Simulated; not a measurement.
**MnNi3: which magnetic order is lowest**

A self-consistent run ends on one state, which hangs on the start. Several orders of MnNi3 are therefore started and their energies compared.

Method: PBEsol; plane-wave spin-polarised DFT, collinear, default PAW files, self-consistent single point.

## (1) The structure

It takes space group Pm-3m (No. 221, cubic). Conventional cell: a = 3.593 Å, b = 3.593 Å, c = 3.593 Å, α = 90.00°, β = 90.00°, γ = 90.00°. Nearest to Mn lie 12 Ni at 2.54 Å. Nearest to Ni lie 4 Mn at 2.54 Å and 8 Ni at 2.54 Å. Farther neighbours are not listed.

As a file:

```cif
data_structure
_symmetry_space_group_name_H-M 'Pm-3m'
_symmetry_Int_Tables_number 221
_cell_length_a 3.5930
_cell_length_b 3.5930
_cell_length_c 3.5930
_cell_angle_alpha 90.000
_cell_angle_beta 90.000
_cell_angle_gamma 90.000
_cell_volume 46.38
loop_
_atom_site_label
_atom_site_type_symbol
_atom_site_symmetry_multiplicity
_atom_site_Wyckoff_symbol
_atom_site_fract_x
_atom_site_fract_y
_atom_site_fract_z
_atom_site_occupancy
Mn1 Mn 1 a 0.00000 0.00000 0.00000 1
Ni1 Ni 3 c 0.00000 0.50000 0.50000 1
```

## (2) Order 1, typed as ferro ++++

The first start has every moment pointing the same way.

File input.yaml:

```yaml
crystal:
  lattice:
    - [3.593, 0.0, 0.0]
    - [0.0, 3.593, 0.0]
    - [0.0, 0.0, 3.593]
  atoms:
    - { symbol: Mn, position: [0.0, 0.0, 0.0], spin: 3.5 }
    - { symbol: Ni, position: [0.0, 0.5, 0.5], spin: 1.0 }
    - { symbol: Ni, position: [0.5, 0.0, 0.5], spin: 1.0 }
    - { symbol: Ni, position: [0.5, 0.5, 0.0], spin: 1.0 }
magnetization:
  spin_polarized: true
kpoints:
  mp_grid: { grid: [10, 10, 10] }
hamiltonian:
  xc: pbesol
scf:
  occupations: { method: fermi_dirac, width: 0.05 }
  lower_state_search: "off"
checkpoint:
  write: ground.run
  compress: false
  write_wavefunctions: false
  write_every: 100000
```

On the command line:

```bash
$ dft run input.yaml --threads 4 --pin off --max-ram 8192MiB --backend cpu --events-out ev --progress --plain --runs-dir out
```

Numbers of over 12 decimals in the logs are rounded to 6 here.

What it wrote:

```text
Engine: dft, x86_64-unknown-linux-gnu
Pseudopotentials: kind: paw
Pseudopotential: Mn, paw, valence charge 15, recommended cutoff 420 eV (normal), Mn.paw
Pseudopotential: Ni, paw, valence charge 18, recommended cutoff 420 eV (normal), Ni.paw
Functional definition: PBEsol
  exchange = pbesol_x
  correlation = pbesol_c
Crystal: 4 atoms, lattice volume = 46.384 Å³
Basis set: ecut = 420 eV, 925 PW (Γ)
Bands: 46, of which v1, the nominal top of the filled ones, is band 35 counted from 1 (34 counted from 0)
Symmetry: 48 space group operations
Space group: Pm-3m (ITA 221), of the structure as read, at distance tolerance 3.6e-5 Å
Magnetic group: BNS 221.92 (UNI 1594), of the structure as read, at distance tolerance 3.6e-5 Å
k-points: 56 of 1000
Non-local potential: Mn, projectors of the file, l = 0: 3, l = 1: 2, l = 2: 3, l = 3: 1
Non-local potential: Ni, projectors of the file, l = 0: 3, l = 1: 2, l = 2: 3, l = 3: 1
PAW form: soft (Blöchl's): semilocal exchange-correlation on the pseudo side does not see the compensation charge
PAW frozen core: Mn, regenerated for the run's functional, and the local potential with it (the file was generated under x = pbe(κ = 0.804, μ = 0.219515), c = pbe(β = 0.066725))
PAW frozen core: Ni, regenerated for the run's functional, and the local potential with it (the file was generated under x = pbe(κ = 0.804, μ = 0.219515), c = pbe(β = 0.066725))
PAW one-centre angular grid: Mn, 590 points (default); XC on 64 Gauss nodes
PAW one-centre angular grid: Ni, 590 points (default); XC on 64 Gauss nodes
Initial density: superposition of atomic densities (chi_scale 0.1, normalization cell)
Starting moments: Σ|m| = 6.5 μB on 4 of 4 sites
Initial wavefunctions: pseudopotential atomic-orbital guess
Functional: x = pbesol(κ = 0.804, μ = 0.123457), c = pbesol(β = 0.046)
SCF iter   1: F=—  HF=-21283.806776 eV  |F-HF|=—  |Δ(HF+E_count)|=         —  Δρ=8.89e-2 (↑7.50e-2 ↓8.89e-2)  dr2=6.52e0  dr2_m=1.51e0  M=4.328 μB ∫|m|=4.467 μB  β_m=0.30  ethr=3.10e-3  ⟨swp⟩=5.4  Hψ=16703  notcnv=0  defer=58
preconditioner: auto → Kerker (q_TF=auto, 2.915 Å⁻¹)  [metal: Δε(μ)=0.004 eV  Ē_g=9.210 eV  σ=0.050 eV  W_gap=0.02  n_scr=18 (ndim 8)  ℏωp=33.2 eV  f_vac=0.000  D(μ)=5.79/eV (n_scr^D=80)]
spin=Collinear: Kerker preconditioning applied to the charge; magnetization (m = ρ↑ − ρ↓) channel mixes plain (no charge-response kernel on spin).
SCF iter   2: F=—  HF=-21284.058997 eV  |F-HF|=—  |Δ(HF+E_count)|=   2.52e-1  Δρ=6.84e-2 (↑4.96e-2 ↓6.84e-2)  dr2=5.09e0  dr2_m=1.15e-1  M=5.429 μB ∫|m|=5.621 μB  β_m=0.30  ethr=3.10e-3  ⟨swp⟩=3.0  Hψ=9410  notcnv=0  defer=445
SCF iter   3: F=—  HF=-21283.773112 eV  |F-HF|=—  |Δ(HF+E_count)|=   2.86e-1  Δρ=2.82e-2 (↑1.34e-2 ↓2.82e-2)  dr2=1.38e-1  dr2_m=1.63e-1  M=4.958 μB ∫|m|=5.200 μB  β_m=0.30  ethr=3.10e-3  ⟨swp⟩=2.8  Hψ=6920  notcnv=0  defer=445
SCF iter   4: F=—  HF=-21283.821846 eV  |F-HF|=—  |Δ(HF+E_count)|=   4.87e-2  Δρ=2.18e-2 (↑9.52e-3 ↓2.18e-2)  dr2=8.27e-2  dr2_m=9.53e-2  M=4.933 μB ∫|m|=5.208 μB  β_m=0.30  ethr=2.00e-4  ⟨swp⟩=2.1  Hψ=6930  notcnv=0  defer=423
SCF iter   5: F=—  HF=-21283.849572 eV  |F-HF|=—  |Δ(HF+E_count)|=   2.77e-2  Δρ=1.23e-2 (↑1.23e-2 ↓5.89e-3)  dr2=4.27e-2  dr2_m=2.81e-2  M=5.006 μB ∫|m|=5.309 μB  β_m=0.30  ethr=1.20e-4  ⟨swp⟩=3.0  Hψ=8308  notcnv=0  defer=423
SCF iter   6: F=—  HF=-21283.863350 eV  |F-HF|=—  |Δ(HF+E_count)|=   1.38e-2  Δρ=8.50e-3 (↑8.50e-3 ↓6.68e-3)  dr2=2.58e-3  dr2_m=2.40e-2  M=4.955 μB ∫|m|=5.280 μB  β_m=0.30  ethr=6.19e-5  ⟨swp⟩=2.0  Hψ=5533  notcnv=0  defer=423
Mixer restart at iter 6: flushing history
spin-set hold released at iteration 6 (site moments contracting): the magnetisation degrees of freedom join the quasi-Newton model from the next iteration; the mixer history was flushed
SCF iter   7: F=—  HF=-21283.872294 eV  |F-HF|=—  |Δ(HF+E_count)|=   8.94e-3  Δρ=6.85e-3 (↑6.16e-3 ↓6.85e-3)  dr2=8.87e-4  dr2_m=1.78e-2  M=4.926 μB ∫|m|=5.268 μB  β_m=0.65  ethr=3.74e-6  ⟨swp⟩=2.2  Hψ=7721  notcnv=0  defer=423
SCF iter   8: F=—  HF=-21283.892266 eV  |F-HF|=—  |Δ(HF+E_count)|=   2.00e-2  Δρ=1.05e-2 (↑9.30e-3 ↓1.05e-2)  dr2=1.38e-1  dr2_m=5.48e-3  M=4.986 μB ∫|m|=5.364 μB  β_m=0.37  ethr=1.29e-6  ⟨swp⟩=2.7  Hψ=9996  notcnv=0  defer=423  recentre
SCF iter   9: F=—  HF=-21283.883770 eV  |F-HF|=—  |Δ(HF+E_count)|=   8.50e-3  Δρ=2.71e-3 (↑1.84e-3 ↓2.71e-3)  dr2=6.88e-4  dr2_m=2.17e-3  M=4.893 μB ∫|m|=5.275 μB  β_m=0.72  ethr=1.29e-6  ⟨swp⟩=2.4  Hψ=9949  notcnv=0  defer=423
SCF iter  10: F=—  HF=-21283.884498 eV  |F-HF|=—  |Δ(HF+E_count)|=   7.28e-4  Δρ=4.92e-4 (↑1.86e-4 ↓4.92e-4)  dr2=1.74e-4  dr2_m=2.63e-5  M=4.883 μB ∫|m|=5.275 μB  β_m=0.80  ethr=9.98e-7  ⟨swp⟩=2.0  Hψ=6911  notcnv=0  defer=423
SCF iter  11: F=—  HF=-21283.884499 eV  |F-HF|=—  |Δ(HF+E_count)|=   1.28e-6  Δρ=1.68e-4 (↑6.67e-5 ↓1.68e-4)  dr2=1.60e-5  dr2_m=1.87e-6  M=4.885 μB ∫|m|=5.277 μB  β_m=0.90  ethr=2.52e-7  ⟨swp⟩=1.0  Hψ=4822  notcnv=0  defer=423
SCF iter  12: F=—  HF=-21283.884504 eV  |F-HF|=—  |Δ(HF+E_count)|=   5.24e-6  Δρ=1.62e-4 (↑1.62e-4 ↓1.45e-4)  dr2=1.98e-5  dr2_m=1.22e-6  M=4.886 μB ∫|m|=5.276 μB  β_m=0.90  ethr=2.32e-8  ⟨swp⟩=2.2  Hψ=8276  notcnv=0  defer=423
SCF iter  13: F=—  HF=-21283.884500 eV  |F-HF|=—  |Δ(HF+E_count)|=   3.96e-6  Δρ=3.62e-5 (↑3.62e-5 ↓1.22e-5)  dr2=3.61e-7  dr2_m=1.63e-7  M=4.885 μB ∫|m|=5.276 μB  β_m=0.95  ethr=2.32e-8  ⟨swp⟩=2.0  Hψ=6627  notcnv=0  defer=423
SCF iter  14: F=—  HF=-21283.884500 eV  |F-HF|=—  |Δ(HF+E_count)|=   1.54e-7  Δρ=4.80e-5 (↑3.88e-5 ↓4.80e-5)  dr2=2.33e-6  dr2_m=2.70e-7  M=4.885 μB ∫|m|=5.275 μB  β_m=0.95  ethr=1.45e-10  ⟨swp⟩=3.1  Hψ=13185  notcnv=0
SCF iter  15: F=-21283.884500 eV  HF=-21283.884500 eV  |F-HF|=5.52e-9  |Δ(HF+E_count)|=   1.41e-7  Δρ=3.02e-6 (↑3.02e-6 ↓1.23e-6)  dr2=7.00e-9  dr2_m=8.63e-10  M=4.885 μB ∫|m|=5.275 μB  ethr=1.45e-10  ⟨swp⟩=1.5  Hψ=12464  notcnv=0
SCF 1 converged in 15 iterations: F = -21283.884500 eV  dr2 = 7.00e-9
  greatest PAW one-centre occupation: 1.001 electrons in one spin orbital (limit 2), on the Mn atom at site 0 (counted from 0), in its partial waves of l = 1
SCF converged after 15 iterations
Magnetization: 4.8850 μB (36.9425 up, 32.0575 down)
Absolute magnetization: 5.2772 μB (∫|ρ↑−ρ↓|, with the PAW one-centre terms)
Spin contamination: 0.1591 ħ² per cell (⟨S²⟩ above its minimum at these occupations)
Per-site moments (μB) at R_I (Å): [(3.189403, 1.048012), (0.571410, 1.048012), (0.571410, 1.048012), (0.571410, 1.048012)]
Free energy (F): -21283.884500 eV
Harris-Foulkes:  -21283.884500 eV  (|F-HF|=5.52e-9)
Internal energy: -21283.849523 eV  (E = F + TS)
E sigma→0 (E₀):  -21283.867012 eV
Entropy (-TS):   -0.034977 eV (-8.744 meV/atom)
Fermi energy:    17.064083 eV
--- Per-component energies (eV) ---
  E_band       = -1099.304805
  E_kinetic    = 1149.266820
  E_local      = -12339.735674  (includes V_loc(G=0)·N_el)
  E_nonlocal   = 2153.946298
  E_hartree    = 5138.588988
  E_xc         = -365.236607
  E_vxc        = -471.642474  (∫ρ·V_xc dr)
  E_paw        = -6055.685695  (= ΣΔE_a)
  E_vpaw       = -1868.316155  (= ΣTr[D̂ρ^β])
  E_aug_tail   = 0.001322  (compensation charges beyond the density's cutoff)
  E_ewald      = -10965.756493
  E_core_change = 0.761517  (= ΣΔE_core)
  E_smearing   = -0.034977  (= −TS)
  E_closure    = 0.000000  (closes the sum)
  Σ components = -21283.884500   (vs F -21283.884500, Δ=0.00e0)
```

Run time: 6.1 s. Hardware: 4 threads of Intel Xeon at 2.70GHz, shared host; peak memory 0.5 GiB; 20 s of CPU time.

In the SCF lines HF is the Harris–Foulkes energy and dr2 the Hartree energy of the density residual, in eV; the loop may stop once dr2 is under the threshold and the program's other checks hold. Hψ counts applications of the Hamiltonian.

Site moment by atom:

```csv
atom,site moment (μB)
Mn1,3.19
Ni2,0.57
Ni3,0.57
Ni4,0.57
```

The run ends ferromagnetic, with moments up to 3.19 μB.

## (3) Order 2, typed as antiferro q=(0,1/2,1/2) +−+−+−+−

Wavevectors q are in fractions of the reciprocal vectors of the first cell as typed.

Now an order with opposed moments, at the same cutoff and smearing.

This order needs a doubled cell of 8 atoms.

input.yaml, the sections that differ from step 2:

```yaml
crystal:
  lattice:
    - [3.593, 0.0, 0.0]
    - [0.0, 7.186, 0.0]
    - [0.0, 3.593, 3.593]
  atoms:
    - { symbol: Mn, position: [0.0, 0.0, 0.0], spin: 3.5 }
    - { symbol: Mn, position: [0.0, 0.5, 0.0], spin: -3.5 }
    - { symbol: Ni, position: [0.0, 0.0, 0.5], spin: 1.0 }
    - { symbol: Ni, position: [0.0, 0.5, 0.5], spin: -1.0 }
    - { symbol: Ni, position: [0.5, 0.75, 0.5], spin: 1.0 }
    - { symbol: Ni, position: [0.5, 0.25, 0.5], spin: -1.0 }
    - { symbol: Ni, position: [0.5, 0.25, 0.0], spin: 1.0 }
    - { symbol: Ni, position: [0.5, 0.75, 0.0], spin: -1.0 }
kpoints:
  mp_grid: { grid: [10, 5, 10] }
output:
  write_density: true
  write_potential: true
  elf: true
  volumetric_format: npy
# magnetization, hamiltonian, scf, checkpoint: as in step 2
```

What it wrote:

```text
[...]
Crystal: 8 atoms, lattice volume = 92.769 Å³
Basis set: ecut = 420 eV, 1813 PW (Γ)
Bands: 91, of which v1, the nominal top of the filled ones, is band 69 counted from 1 (68 counted from 0)
Symmetry: 4 space group operations
[...]
k-points: 108 of 500 (time reversal used)
[...]
Starting moments: Σ|m| = 13 μB on 8 of 8 sites
Starting magnetic order: antiferromagnet; a translation exchanges its spin sublattices: spin-degenerate at every k-point
[...]
SCF iter   1: F=—  HF=-42567.411748 eV  |F-HF|=—  |Δ(HF+E_count)|=         —  Δρ=9.67e-2 (↑9.67e-2 ↓9.67e-2)  dr2=1.72e1  dr2_m=4.36e0  M=0.000 μB ∫|m|=8.470 μB  β_m=0.30  ethr=3.10e-3  ⟨swp⟩=4.1  Hψ=29913  notcnv=0  defer=379
[...]
SCF iter  23: F=-42567.418831 eV  HF=-42567.418831 eV  |F-HF|=9.31e-10  |Δ(HF+E_count)|=   1.59e-8  Δρ=8.22e-7 (↑8.22e-7 ↓8.22e-7)  dr2=1.01e-9  dr2_m=1.47e-10  M=0.000 μB ∫|m|=7.122 μB  ethr=7.25e-11  ⟨swp⟩=7.7  Hψ=34645  notcnv=0
SCF 1 converged in 23 iterations: F = -42567.418831 eV  dr2 = 1.01e-9
[...]
SCF converged after 23 iterations
Magnetization: 0.0000 μB (69.0000 up, 69.0000 down)
Absolute magnetization: 7.2728 μB (∫|ρ↑−ρ↓|, with the PAW one-centre terms)
[...]
Per-site moments (μB) at R_I (Å): [(3.178060, 1.048012), (-3.178060, 1.048012), (-5.032836282673655e-6, 1.048012), (5.032836282680337e-6, 1.048012), (1.3877662855316757e-6, 1.048012), (-1.3877662855375494e-6, 1.048012), (1.3877662863133484e-6, 1.048012), (-1.3877662863234058e-6, 1.048012)]
Free energy (F): -42567.418831 eV
[...]
Internal energy: -42567.302575 eV  (E = F + TS)
E sigma→0 (E₀):  -42567.360703 eV
Entropy (-TS):   -0.116256 eV (-14.532 meV/atom)
Fermi energy:    17.069789 eV
[...]
--- Band table (eV; the first three rows and the last of 216) ---
  k-point 0 ↑: bands = [... 65 lower, 17.1672, 17.1672, 17.1863, 17.6806, 17.7591, 18.3570, 18.3570, 18.7425, ... 18 higher]
  k-point 1 ↑: bands = [... 65 lower, 16.9670, 16.9967, 17.1675, 17.4837, 17.4963, 18.3567, 18.4051, 18.6383, ... 18 higher]
  k-point 2 ↑: bands = [... 65 lower, 16.7941, 16.8831, 17.1418, 17.1685, 17.1713, 17.5414, 18.2618, 18.4903, ... 18 higher]
  k-point 107 ↓: bands = [... 65 lower, 16.8172, 16.8999, 16.9500, 16.9575, 16.9810, 17.0892, 18.0289, 18.1038, ... 18 higher]
```

Elapsed: 65 s, on 4 threads; peak memory 1.2 GiB; 4.1 min of CPU time.

Site moment by atom:

```csv
atom,site moment (μB)
Mn1,3.18
Mn2,-3.18
Ni3,0.00
Ni4,0.00
Ni5,0.00
Ni6,0.00
Ni7,0.00
Ni8,0.00
```

The run ends antiferromagnetic, with moments up to 3.18 μB; some typed moments fell under 0.15 μB, 43.8 meV an atom above the first run in free energy.

## (4) Start 3: antiferro q=(0,0,1/2) +−+−+−+−

The density is converged from the given moments; the state reached depends on that start.

The cell is doubled to 8 atoms to hold this order.

This run holds the same structure in another cell (b 7.186 → 3.593 Å, c 5.081 → 7.186 Å, α 45.0 → 90.0°).

input.yaml, the sections that differ from step 3:

```yaml
crystal:
  lattice:
    - [3.593, 0.0, 0.0]
    - [0.0, 3.593, 0.0]
    - [0.0, 0.0, 7.186]
  atoms:
    - { symbol: Mn, position: [0.0, 0.0, 0.0], spin: 3.5 }
    - { symbol: Mn, position: [0.0, 0.0, 0.5], spin: -3.5 }
    - { symbol: Ni, position: [0.0, 0.5, 0.25], spin: 1.0 }
    - { symbol: Ni, position: [0.0, 0.5, 0.75], spin: -1.0 }
    - { symbol: Ni, position: [0.5, 0.0, 0.25], spin: 1.0 }
    - { symbol: Ni, position: [0.5, 0.0, 0.75], spin: -1.0 }
    - { symbol: Ni, position: [0.5, 0.5, 0.0], spin: 1.0 }
    - { symbol: Ni, position: [0.5, 0.5, 0.5], spin: -1.0 }
kpoints:
  mp_grid: { grid: [10, 10, 5] }
# magnetization, hamiltonian, scf, checkpoint: as in step 3
# output: removed
```

What it wrote:

```text
[...]
Crystal: 8 atoms, lattice volume = 92.769 Å³
Basis set: ecut = 420 eV, 1809 PW (Γ)
Bands: 91, of which v1, the nominal top of the filled ones, is band 69 counted from 1 (68 counted from 0)
Symmetry: 8 space group operations
[...]
k-points: 63 of 500 (time reversal used)
[...]
Starting moments: Σ|m| = 13 μB on 8 of 8 sites
[...]
Per-site moments (μB) at R_I (Å): [(3.179462, 1.048012), (-3.179462, 1.048012), (-5.0382607698509976e-5, 1.048012), (5.038260769850117e-5, 1.048012), (-5.0382607698637607e-5, 1.048012), (5.038260769863023e-5, 1.048012), (0.163579, 1.048012), (-0.163579, 1.048012)]
Free energy (F): -42567.429009 eV
[...]
Internal energy: -42567.310248 eV  (E = F + TS)
E sigma→0 (E₀):  -42567.369628 eV
Entropy (-TS):   -0.118761 eV (-14.845 meV/atom)
Fermi energy:    17.081399 eV
[...]
[key lines of the parts left out:]
SCF converged after 23 iterations
Magnetization: 0.0000 μB (69.0000 up, 69.0000 down)
```

The job ended after 29 s (4 threads; peak memory 0.92 GiB; 1.8 min of CPU time).

Site moment by atom:

```csv
atom,site moment (μB)
Mn1,3.18
Mn2,-3.18
Ni3,0.00
Ni4,0.00
Ni5,0.00
Ni6,0.00
Ni7,0.16
Ni8,-0.16
```

The run ends antiferromagnetic, with moments up to 3.18 μB; some typed moments fell under 0.15 μB, 42.5 meV an atom above the first run in free energy.

[end of part 1 of 2]

[Logs and program files are shortened in this print: banners, set-up blocks, solver, clock and traceback lines can be left out without a mark of their own.]

[Logs are printed without paths, hosts, clocks, repeated set-up lines and the standing remarks that a program may print on its own settings, such as how far it seeks lower states.]

[Hosts, paths, dates, database ids (printed as entryN), source tags and the programs' standing remarks are cut or masked in the printed files.]

[Where a cell is said to come from a database of computed structures, the database is the Materials Project.]
